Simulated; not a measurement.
# CaO (Fm-3m): V_Ca-I_O, q = −2

How does the lattice of CaO (Fm-3m) respond to V_Ca-I_O at charge −2, and which states lie at the filling edge? The model is a cell of 54 host atoms with 1 site emptied and I put on another atom's site.

Calculated with an electronic-structure code; plane-wave PAW DFT, r2SCAN; relaxation and single points of a defect supercell at fixed charge in a uniform background.

## 1. The starting structure

The cell holds 53 atoms: 26 Ca, 26 O and 1 I. Cell: a = 10.173 Å, b = 10.173 Å, c = 10.173 Å, α = 60.0°, β = 60.0°, γ = 60.0°. It derives from CaO (space group Fm-3m). Nearest the centre at fractional (0.583, 0.583, 0.417): I28 at 1.20 Å, O32 at 2.68 Å, O44 at 2.68 Å, O34 at 2.68 Å, Ca35 at 2.68 Å, O46 at 2.68 Å, Ca47 at 2.68 Å, Ca45 at 2.68 Å. The cell carries charge −2.

Structure file:

```xyz
53
Lattice="0.0000 7.1931 7.1931 7.1931 0.0000 7.1931 7.1931 7.1931 0.0000" Properties=species:S:1:pos:R:3 pbc="T T T"
Ca    0.0000    0.0000    0.0000
O     2.3977    2.3977    2.3977
Ca    2.3977    2.3977    0.0000
O     4.7954    4.7954    2.3977
Ca    4.7954    4.7954    0.0000
O     7.1931    7.1931    2.3977
Ca    2.3977    0.0000    2.3977
O     4.7954    2.3977    4.7954
Ca    4.7954    2.3977    2.3977
O     7.1931    4.7954    4.7954
Ca    7.1931    4.7954    2.3977
O     9.5908    7.1931    4.7954
Ca    4.7954    0.0000    4.7954
O     7.1931    2.3977    7.1931
Ca    7.1931    2.3977    4.7954
O     9.5908    4.7954    7.1931
Ca    9.5908    4.7954    4.7954
O    11.9885    7.1931    7.1931
Ca    0.0000    2.3977    2.3977
O     2.3977    4.7954    4.7954
Ca    2.3977    4.7954    2.3977
O     4.7954    7.1931    4.7954
Ca    4.7954    7.1931    2.3977
O     7.1931    9.5908    4.7954
Ca    2.3977    2.3977    4.7954
O     4.7954    4.7954    7.1931
Ca    4.7954    4.7954    4.7954
I     7.1931    7.1931    7.1931
Ca    7.1931    7.1931    4.7954
O     9.5908    9.5908    7.1931
Ca    4.7954    2.3977    7.1931
O     7.1931    4.7954    9.5908
Ca    7.1931    4.7954    7.1931
O     9.5908    7.1931    9.5908
Ca    9.5908    7.1931    7.1931
O    11.9885    9.5908    9.5908
Ca    0.0000    4.7954    4.7954
O     2.3977    7.1931    7.1931
Ca    2.3977    7.1931    4.7954
O     4.7954    9.5908    7.1931
Ca    4.7954    9.5908    4.7954
O     7.1931   11.9885    7.1931
Ca    2.3977    4.7954    7.1931
O     4.7954    7.1931    9.5908
Ca    4.7954    7.1931    7.1931
O     7.1931    9.5908    9.5908
Ca    7.1931    9.5908    7.1931
O     9.5908   11.9885    9.5908
Ca    4.7954    4.7954    9.5908
O     7.1931    7.1931   11.9885
O     9.5908    9.5908   11.9885
Ca    9.5908    9.5908    9.5908
O    11.9885   11.9885   11.9885
```

Screening for the image-charge correction: ε∞ = 3.85, ε0 = 16.67, computed on the host (DFPT, PBEsol, on the r2SCAN cell), and a cell off the functional's own equilibrium shifts the ionic part.

The cell's shortest repeat is 10.2 Å.

The run is spin-polarised, with the moment locked to 1 μB.

## 2. Geometry, r2SCAN

Random displacements of about 0.05 Å break the site symmetry at the start, so that the relaxation can reach a distorted minimum if there is one. Forces are taken at one point at (¼, ¼, ¼). The cell holds 2 electrons more than the neutral one, with a uniform background that keeps it neutral on the whole. The electron count is odd, so at least one spin is unpaired; this run locks the moment at 1 μB.

Contents of qm2_M1.relax/input.yaml:

```yaml
crystal:
  lattice:
    - [0.0, 2.39769239, 2.39769239]
    - [2.39769239, 0.0, 2.39769239]
    - [2.39769239, 2.39769239, 0.0]
  atoms:
    - { symbol: Ca, position: [0.0, 0.0, 0.0] }
    - { symbol: O, position: [0.5, 0.5, 0.5] }
  supercell: [3, 3, 3]
  defects: [{ vacancy: 50 }, { substitution: { at: 27, symbol: I } }]
total_charge: -2
basis:
  ecutwfc: 500
  xc_grid: 2
hamiltonian:
  xc: r2scan
  pseudopotentials: { kind: paw, paw: { folder: soft_1 } }
kpoints:
  mp_grid: { grid: [1, 1, 1], shift: [0.25, 0.25, 0.25] }
magnetization:
  spin_polarized: true
  initial_magnetization: 1
  spin_locking: { lock_magnetization: hard }
scf:
  occupations: { method: fixed }
  max_iter: 80
output:
  forces: true
  charged_corrections:
    epsilon: 3.85
    static_epsilon: 16.67
    defect_position: [0.583333, 0.583333, 0.416667]
relax:
  f_tol: 0.02
  max_steps: 80
  random_displacement: { amplitude: 0.05, seed: 6995 }
checkpoint:
  write: "../qm2_M1.relax.run"
  compress: false
  write_wavefunctions: true
  write_every: 100000
```

The run is started by

```
$ dft run input.yaml --threads 4 --pin off --max-ram 15073MiB --backend cpu --events-out ev --progress --plain --runs-dir out
```

Numbers of over 12 decimals in the logs are rounded to 6 here.

What it wrote:

```text
[... repeated set-up lines and file paths are left out, and long positions are rounded to six places ...]
Warning: This run holds its total moment fixed (magnetization.spin_locking.lock_magnetization: hard) and mixes its density by anderson or broyden (scf.mixing.algorithm, typed or taken by auto). [...]
Engine: dft, aarch64-unknown-linux-gnu
Pseudopotentials: kind: paw
Pseudopotential: Ca, paw, valence charge 10, recommended cutoff 500 eV (meta_gga), soft_1/Ca.paw
Pseudopotential: O, paw, valence charge 6, recommended cutoff 500 eV (meta_gga), soft_1/O.paw
Pseudopotential: I, paw, valence charge 17, recommended cutoff 500 eV (meta_gga), soft_1/I.paw
Functional definition: r2SCAN
  parameter k0 = 0.174
  parameter k1 = 0.065
  parameter a1 = 4.9479
  exchange = r2scan_x(k0 = k0, k1 = k1, a1 = a1)
  correlation = r2scan_c
Crystal: 53 atoms, lattice volume = 744.345 Å³
Basis set: ecut = 500 eV, 18883 PW (Γ), exchange–correlation on 150×150×150 points (8 copies of the dense FFT grid, shifted against one another)
Bands: 271, of which v1, the nominal top of the filled ones, is band 218 counted from 1 (217 counted from 0)
Symmetry: 1 space group operations
k-points: 1
Non-local potential: Ca, projectors of the file, l = 0: 3, l = 1: 2, l = 2: 2
Non-local potential: O, projectors of the file, l = 0: 2, l = 1: 2, l = 2: 1
Non-local potential: I, projectors of the file, l = 0: 2, l = 1: 2, l = 2: 2, l = 3: 1
PAW form: soft (Blöchl's): semilocal exchange-correlation on the pseudo side does not see the compensation charge
PAW frozen core: Ca, regenerated for the run's functional (the file was generated under x = pbe(κ = 0.804, μ = 0.219515), c = pbe(β = 0.066725))
PAW frozen core: O, regenerated for the run's functional (the file was generated under x = pbe(κ = 0.804, μ = 0.219515), c = pbe(β = 0.066725))
PAW frozen core: I, regenerated for the run's functional (the file was generated under x = pbe(κ = 0.804, μ = 0.219515), c = pbe(β = 0.066725))
PAW one-centre angular grid: Ca, 302 points (default); XC on 160 Gauss nodes
PAW one-centre angular grid: O, 302 points (default); XC on 160 Gauss nodes
PAW one-centre angular grid: I, 590 points (default); XC on 160 Gauss nodes
Initial density: superposition of atomic densities (chi_scale 0.1, normalization cell, long waves kept (reshape's long-wave potential 0.11 eV rms))
Starting moments: Σ|m| = 1 μB on 53 of 53 sites
Initial wavefunctions: pseudopotential atomic-orbital guess
Functional: x = r2scan, c = r2scan; τ floored in thin density (d = 2e-4 eV/Å³)
SCF iter   1: F=—  HF=-69748.557968 eV  |F-HF|=—  |Δ(HF+E_count)|=         —  Δρ=4.73e-2 (↑4.73e-2 ↓4.65e-2)  dr2=6.45e1  dr2_τ=3.66e-1  dr2_m=1.55e-2  M=1.000 μB ∫|m|=1.019 μB  β_m=1.20  ethr=3.10e-3  ⟨swp⟩=13.0  Hψ=2940  notcnv=0  defer=102
preconditioner: auto → Resta (q_TF=auto, 2.495 Å⁻¹)  ε∞=3.1  [insulator: Δε(μ)=0.268 eV  Ē_g=18.012 eV  n_scr=180 (ndim 8)  ℏωp=26.3 eV  f_vac=0.000  ε∞_Penn≈3.1]
spin=Collinear: Resta preconditioning applied to the charge; magnetization (m = ρ↑ − ρ↓) channel mixes plain (no charge-response kernel on spin).
SCF iter   2: F=—  HF=-69740.686481 eV  |F-HF|=—  |Δ(HF+E_count)|=    7.87e0  Δρ=1.85e-2 (↑1.85e-2 ↓1.85e-2)  dr2=1.21e1  dr2_τ=2.48e-1  dr2_m=1.28e-3  M=1.000 μB ∫|m|=1.072 μB  β_m=1.20  ethr=3.10e-3  ⟨swp⟩=6.0  Hψ=1214  notcnv=0  defer=102  κ⁻¹=1.0e0(r=1)
SCF iter   3: F=—  HF=-69740.063309 eV  |F-HF|=—  |Δ(HF+E_count)|=   6.23e-1  Δρ=1.16e-2 (↑1.16e-2 ↓1.16e-2)  dr2=4.92e0  dr2_τ=4.71e-2  dr2_m=1.09e-4  M=1.000 μB ∫|m|=1.087 μB  β_m=1.20  ethr=2.77e-3  ⟨swp⟩=3.0  Hψ=761  notcnv=0  defer=102  κ⁻¹=3.6e-2(r=2)
SCF iter   4: F=—  HF=-69741.056686 eV  |F-HF|=—  |Δ(HF+E_count)|=   9.93e-1  Δρ=5.00e-3 (↑5.00e-3 ↓4.98e-3)  dr2=7.30e-1  dr2_τ=9.36e-3  dr2_m=2.10e-4  M=1.000 μB ∫|m|=1.106 μB  β_m=1.20  ethr=1.13e-3  ⟨swp⟩=5.0  Hψ=1005  notcnv=0  defer=102  κ⁻¹=7.3e-3(r=3)
SCF iter   5: F=—  HF=-69741.258822 eV  |F-HF|=—  |Δ(HF+E_count)|=   2.02e-1  Δρ=2.83e-3 (↑2.82e-3 ↓2.83e-3)  dr2=1.73e-1  dr2_τ=3.29e-3  dr2_m=9.20e-5  M=1.000 μB ∫|m|=1.110 μB  β_m=1.20  ethr=1.68e-4  ⟨swp⟩=3.5  Hψ=756  notcnv=0  defer=103  κ⁻¹=1.2e-3(r=4)
SCF iter   6: F=—  HF=-69741.298219 eV  |F-HF|=—  |Δ(HF+E_count)|=   3.94e-2  Δρ=9.22e-4 (↑9.22e-4 ↓9.06e-4)  dr2=1.64e-2  dr2_τ=3.49e-4  dr2_m=1.27e-4  M=1.000 μB ∫|m|=1.110 μB  β_m=1.20  ethr=3.98e-5  ⟨swp⟩=5.0  Hψ=899  notcnv=0  defer=103  κ⁻¹=1.9e-4(r=5)
SCF iter   7: F=—  HF=-69741.303823 eV  |F-HF|=—  |Δ(HF+E_count)|=   5.60e-3  Δρ=3.26e-4 (↑3.24e-4 ↓3.26e-4)  dr2=2.13e-3  dr2_τ=5.52e-5  dr2_m=3.41e-5  M=1.000 μB ∫|m|=1.109 μB  β_m=1.20  ethr=3.77e-6  ⟨swp⟩=3.5  Hψ=621  notcnv=0  defer=103  κ⁻¹=4.0e-5(r=6)
SCF iter   8: F=—  HF=-69741.306588 eV  |F-HF|=—  |Δ(HF+E_count)|=   2.77e-3  Δρ=2.05e-4 (↑2.05e-4 ↓2.03e-4)  dr2=7.29e-4  dr2_τ=2.39e-5  dr2_m=7.18e-6  M=1.000 μB ∫|m|=1.108 μB  β_m=1.20  ethr=4.90e-7  ⟨swp⟩=2.5  Hψ=987  notcnv=0  defer=102  κ⁻¹=1.1e-5(r=7)
SCF iter   9: F=—  HF=-69741.307379 eV  |F-HF|=—  |Δ(HF+E_count)|=   7.91e-4  Δρ=7.87e-5 (↑7.77e-5 ↓7.87e-5)  dr2=1.11e-4  dr2_τ=3.52e-6  dr2_m=1.92e-7  M=1.000 μB ∫|m|=1.107 μB  β_m=1.20  ethr=1.68e-7  ⟨swp⟩=4.0  Hψ=969  notcnv=0  defer=103  κ⁻¹=7.8e-7(r=8)
SCF iter  10: F=—  HF=-69741.307441 eV  |F-HF|=—  |Δ(HF+E_count)|=   6.25e-5  Δρ=3.74e-5 (↑3.74e-5 ↓3.71e-5)  dr2=3.13e-5  dr2_τ=5.87e-7  dr2_m=8.86e-8  M=1.000 μB ∫|m|=1.107 μB  β_m=1.20  ethr=2.56e-8  ⟨swp⟩=2.5  Hψ=714  notcnv=0  defer=103  κ⁻¹=3.4e-6(r=8)
SCF iter  11: F=-69741.307456 eV  HF=-69741.307455 eV  |F-HF|=1.40e-6  |Δ(HF+E_count)|=   1.31e-5  Δρ=1.13e-5 (↑1.12e-5 ↓1.13e-5)  dr2=4.96e-6  dr2_τ=4.08e-8  dr2_m=1.10e-8  M=1.000 μB ∫|m|=1.107 μB  ethr=2.30e-9  ⟨swp⟩=6.0  Hψ=1591  notcnv=0
SCF 1 converged in 11 iterations: F = -69741.307456 eV  dr2 = 4.96e-6
  greatest PAW one-centre occupation: 0.999 electrons in one spin orbital (limit 2), on the I atom at site 27 (counted from 0), in its partial waves of l = 2
relax step   1: F+E_penalty+E_count = -69741.30745591 eV  Δ(F+E_penalty+E_count) = +0.000e0 eV  max|allowed force component| = 8.130e0 eV/Å  Δτ_max = 0.0000 Å  (11 SCF iters, dr2 threshold 1.00e-5 eV, accepted)
[... the SCF cycles and remarks between the steps are left out from here to the last step ...]
relax step   2: F+E_penalty+E_count = -69746.34010938 eV  Δ(F+E_penalty+E_count) = -5.033e0 eV  max|allowed force component| = 2.624e0 eV/Å  Δτ_max = 0.1949 Å  (7 SCF iters, dr2 threshold 1.00e-4 eV, accepted)
[...]
relax step   8: F+E_penalty+E_count = -69749.29092450 eV  Δ(F+E_penalty+E_count) = -9.207e-3 eV  max|allowed force component| = 6.205e-2 eV/Å  Δτ_max = 0.0449 Å  (6 SCF iters, dr2 threshold 1.22e-5 eV, accepted)
relax step   9: F+E_penalty+E_count = -69749.29160243 eV  Δ(F+E_penalty+E_count) = -6.779e-4 eV  max|allowed force component| = 2.228e-2 eV/Å  Δτ_max = 0.0070 Å  (7 SCF iters, accepted)
SCF iter   1: F=—  HF=-69749.289933 eV  |F-HF|=—  |Δ(HF+E_count)|=         —  Δρ=6.91e-5 (↑6.91e-5 ↓6.67e-5)  dr2=1.05e-4  dr2_τ=3.29e-4  dr2_m=1.29e-7  M=1.000 μB ∫|m|=1.125 μB  β_m=1.20  ethr=3.91e-7  ⟨swp⟩=5.5  Hψ=981  notcnv=0  defer=103
SCF iter   2: F=—  HF=-69749.290185 eV  |F-HF|=—  |Δ(HF+E_count)|=   2.53e-4  Δρ=4.22e-5 (↑4.19e-5 ↓4.22e-5)  dr2=4.16e-5  dr2_τ=8.01e-7  dr2_m=3.68e-9  M=1.000 μB ∫|m|=1.125 μB  β_m=1.20  ethr=2.40e-8  ⟨swp⟩=2.0  Hψ=1017  notcnv=0  defer=103  κ⁻¹=1.0e0(r=1)
SCF iter   3: F=—  HF=-69749.291624 eV  |F-HF|=—  |Δ(HF+E_count)|=   1.44e-3  Δρ=2.33e-5 (↑2.33e-5 ↓2.32e-5)  dr2=1.16e-5  dr2_τ=2.46e-7  dr2_m=1.44e-9  M=1.000 μB ∫|m|=1.125 μB  β_m=1.20  ethr=9.56e-9  ⟨swp⟩=2.0  Hψ=886  notcnv=0  defer=103  κ⁻¹=3.0e-2(r=2)
SCF iter   4: F=—  HF=-69749.291625 eV  |F-HF|=—  |Δ(HF+E_count)|=   5.01e-7  Δρ=9.20e-6 (↑9.20e-6 ↓9.14e-6)  dr2=1.66e-6  dr2_τ=3.49e-8  dr2_m=2.27e-10  M=1.000 μB ∫|m|=1.125 μB  β_m=1.20  ethr=2.66e-9  ⟨swp⟩=2.0  Hψ=886  notcnv=0  defer=103  κ⁻¹=1.2e-3(r=3)
SCF iter   5: F=—  HF=-69749.291625 eV  |F-HF|=—  |Δ(HF+E_count)|=   3.06e-7  Δρ=3.96e-6 (↑3.91e-6 ↓3.96e-6)  dr2=3.19e-7  dr2_τ=5.54e-9  dr2_m=3.46e-10  M=1.000 μB ∫|m|=1.125 μB  β_m=1.20  ethr=3.81e-10  ⟨swp⟩=2.0  Hψ=886  notcnv=0  defer=103  κ⁻¹=2.8e-4(r=4)
SCF iter   6: F=-69749.291625 eV  HF=-69749.291625 eV  |F-HF|=7.92e-9  |Δ(HF+E_count)|=   3.41e-8  Δρ=1.22e-6 (↑1.22e-6 ↓1.22e-6)  dr2=2.94e-8  dr2_τ=7.91e-10  dr2_m=2.33e-10  M=1.000 μB ∫|m|=1.125 μB  ethr=2.30e-11  ⟨swp⟩=4.0  Hψ=1855  notcnv=0
SCF 10 converged in 6 iterations: F = -69749.291625 eV  dr2 = 2.94e-8
relax step  10: F+E_penalty+E_count = -69749.29162491 eV  Δ(F+E_penalty+E_count) = -2.248e-5 eV  max|allowed force component| = 8.517e-3 eV/Å  Δτ_max = 0.0025 Å  (6 SCF iters, accepted)
NSCF: frozen V_eff on 1 k-points
the band table was solved once a step of the walk had ended and its energy, with any forces and stress, was formed, with the checks that follow a solve (2497 applications of the Hamiltonian). They found nothing against the state; [...]
iter 1 solved again at ethr=6.76e-12 eV; its pass at ethr=3.10e-3 eV (dr2=2.94e-8 eV) is discarded
SCF iter   1: F=—  HF=-69749.291625 eV  |F-HF|=—  |Δ(HF+E_count)|=         —  Δρ=1.22e-6 (↑1.22e-6 ↓1.22e-6)  dr2=2.94e-8  dr2_τ=7.91e-10  dr2_m=2.33e-10  M=1.000 μB ∫|m|=1.125 μB  β_m=1.20  ethr=6.76e-12  ⟨swp⟩=1.0  Hψ=1506  notcnv=0
SCF iter   2: F=-69749.291625 eV  HF=-69749.291625 eV  |F-HF|=6.64e-9  |Δ(HF+E_count)|=   5.06e-9  Δρ=8.77e-7 (↑8.75e-7 ↓8.77e-7)  dr2=1.61e-8  dr2_τ=3.88e-10  dr2_m=6.87e-12  M=1.000 μB ∫|m|=1.125 μB  ethr=6.76e-12  ⟨swp⟩=2.5  Hψ=986  notcnv=0
SCF 11 converged in 2 iterations: F = -69749.291625 eV  dr2 = 1.61e-8
NSCF: frozen V_eff on 1 k-points
the band table was solved once a step of the walk had ended and its energy, with any forces and stress, was formed, with the checks that follow a solve (1803 applications of the Hamiltonian). They found nothing against the state; [...]
SCF converged after 2 iterations
Stability not checked: this state was not tested for a lower state beside it, because the mixer in use, unlike msr1, does not test its closes by its own steps (another_mixer; see scf.mixing.algorithm and scf.lower_state_search)
Magnetization: 1.0000 μB (218.0000 up, 217.0000 down)
Absolute magnetization: 1.1295 μB (∫|ρ↑−ρ↓|, with the PAW one-centre terms)
Spin contamination: 0.0006 ħ² per cell (⟨S²⟩ above its minimum at these occupations)
Per-site moments (μB) at R_I (Å): [(0.011283, 0.933046), (-0.000432879, 0.988251), (0.023495, 0.978856), [... 50 left out ...]
Free energy (F): -69749.291625 eV
Harris-Foulkes:  -69749.291625 eV  (|F-HF|=6.64e-9)
Internal energy: -69749.291625 eV  (E = F + TS)
E sigma→0 (E₀):  -69749.291625 eV
Fermi energy:    12.053901 (↑ 12.053901, ↓ 7.959580) eV
--- Per-component energies (eV) ---
  E_band       = -3222.721549
  E_kinetic    = 11308.437103
  E_local      = -25115.014422  (includes V_loc(G=0)·N_el)
  E_nonlocal   = 3798.892138
  E_hartree    = 8606.211504
  E_xc         = -5328.957697
  E_vxc        = -7562.357966  (∫ρ·V_xc dr)
  E_paw        = -31743.196372  (= ΣΔE_a)
  E_vpaw       = -3327.880192  (= ΣTr[D̂ρ^β])
  E_aug_tail   = 0.006136  (compensation charges beyond the density's cutoff)
  E_vtau       = 462.772343  (kinetic-family band-sum trace: ∫τ·v_τ [+ j·A + Jᵃ·Aᵃ] dr)
  E_ewald      = -31269.175332
  E_core_change = -6.494683  (= ΣΔE_core)
  E_smearing   = -0.000000  (= −TS)
  E_closure    = -0.000000  (closes the sum)
  E_deformation_potential = -38.444540  (in the stress; not in F)
  Σ components = -69749.291625   (vs F -69749.291625, Δ=0.00e0)
--- Forces (eV/Å), atoms counted from 1 ---
  atom   1  Ca    -0.00115938    -0.00293456     0.00095193
  atom   2  O     -0.00085511     0.00012181    -0.00018644
  [... 25 atoms left out ...]
  atom  28  I     -0.00082974    -0.00229502     0.00628372
  [... 3 atoms left out ...]
  atom  32  O     -0.00057652    -0.00246850     0.00431197
  atom  33  Ca    -0.00025896    -0.00052555    -0.00444781
  atom  34  O     -0.00367503     0.00024805    -0.00399857
  atom  35  Ca     0.00068508     0.00330028     0.00285972
  [... 8 atoms left out ...]
  atom  44  O      0.00227735     0.00082714    -0.00203895
  atom  45  Ca     0.00127162     0.00159548     0.00093248
  atom  46  O      0.00022936     0.00034830    -0.00216478
  atom  47  Ca     0.00181271     0.00412936     0.00849239
  [... 1 atom left out ...]
  atom  49  Ca    -0.00141959     0.00100856    -0.00125029
  [... 4 atoms left out ...]
  max |Σ_I F_I| component: 8.17e-3 eV/Å
--- Charged-cell corrections in eV (Makov–Payne, q = -2.000 e, ε = 16.670) ---
  F (periodic)     = -69749.291625  (uncorrected; the corrections below are reported, never added to it)
  E_corr1          = +0.550589  (monopole, q²α_M/2εL)
  F Makov-Payne    = -69748.741036  (F + E_corr1; no measured alignment; for a localised charge, not one spread in a band: unchecked)
  no potential alignment in this run, which stands beside a crystal: run the host's input off dft write-host-input, and read the two finished runs by dft place-levels (neither reads a slab, a wire or a sheet, whose cell leaves a vacuum)
--- Band table (eV) ---
  k-point 0 ↑: bands = ["-36.7990", "-36.7956", "-36.7947", "-36.7924", [... 263 left out ...] "15.8264", "15.8615", "15.8823", "15.9516"]
  k-point 0 ↓: bands = ["-36.7992", "-36.7965", "-36.7956", "-36.7934", [... 263 left out ...] "15.8614", "15.8985", "15.9245", "15.9906"]
--- Relaxed structure (10 steps of the walk, 10 accepted, 0 SCFs on fresh bases) ---
  F+E_penalty+E_count = -69749.29162491 eV   max|allowed force component| = 8.517e-3 eV/Å
  atoms:
    - { symbol: Ca, position: [-0.001931, -0.001107, 0.001369] }
    - { symbol: O, position: [0.164456, 0.165362, 0.168582] }
    [... 25 atoms left out ...]
    - { symbol: I, position: [0.570176, 0.570955, 0.430020] }
    [... 3 atoms left out ...]
    - { symbol: O, position: [0.481558, 0.854913, 0.145319] }
    - { symbol: Ca, position: [0.313858, 0.682141, 0.318361] }
    - { symbol: O, position: [0.481561, 0.855656, 0.517562] }
    - { symbol: Ca, position: [0.313238, 0.682074, 0.685693] }
    [... 8 atoms left out ...]
    - { symbol: O, position: [0.854142, 0.482512, 0.145129] }
    - { symbol: Ca, position: [0.681236, 0.314705, 0.318296] }
    - { symbol: O, position: [0.854682, 0.482478, 0.517569] }
    - { symbol: Ca, position: [0.681090, 0.314087, 0.685801] }
    [... 1 atom left out ...]
    - { symbol: Ca, position: [0.663212, 0.664092, 0.010333] }
    [... 4 atoms left out ...]
```

The job ended after 6.2 min (4 threads of Arm Neoverse V1, shared host; peak memory 3 GiB).

Step by step:

```
step  energy less that of the first step (eV)  largest force component (eV/Å)
   1                                   0.0000                          8.1304
   2                                  -5.0327                          2.6242
   3                                  -6.9048                          1.5913
   4                                  -7.5288                          1.0126
   5                                  -7.8297                          0.5313
   6                                  -7.9696                          0.1393
   7                                  -7.9743                          0.4209
   8                                  -7.9835                          0.0621
   9                                  -7.9841                          0.0223
  10                                  -7.9842                          0.0085
```

The atoms that moved most (Å, from the sites as typed, ahead of the random displacement, the mean shift of all atoms taken out):

```
atom      dx      dy      dz  length
 I28   0.004   0.005   1.012   1.012
 O34   0.284  -0.002   0.025   0.285
 O46  -0.002   0.284   0.025   0.285
 O44  -0.283  -0.001   0.021   0.284
 O32  -0.001  -0.282   0.020   0.283
Ca47  -0.003   0.245  -0.037   0.248
Ca35   0.245  -0.004  -0.036   0.248
Ca45  -0.245   0.000  -0.032   0.247
```

The largest force component ends at 0.0085 eV/Å, within the tolerance of 0.02 eV/Å. The energy fell by 7.98 eV, counted from the randomly displaced start.

The atoms nearest to the centre after the run:

```
atom  distance (Å)
 I28         0.184
Ca45         2.912
Ca47         2.913
Ca33         2.916
Ca35         2.918
 O44         2.944
 O46         2.945
 O32         2.949
 O34         2.952
```

(Part 1 of 2 ends here.)

[Logs are printed without paths, hosts, clocks, repeated set-up lines and the standing remarks that a program may print on its own settings, such as how far it seeks lower states.]

[Hosts, paths, dates, database ids (printed as entryN), source tags and the programs' standing remarks are cut or masked in the printed files.]

[A defect's name tells the site on which it was built; relaxed atoms can leave that site.]

[For some hosts the program warned that the k-mesh of the response run may be too coarse for force constants and the static dielectric constant; such warnings are not shown here.]
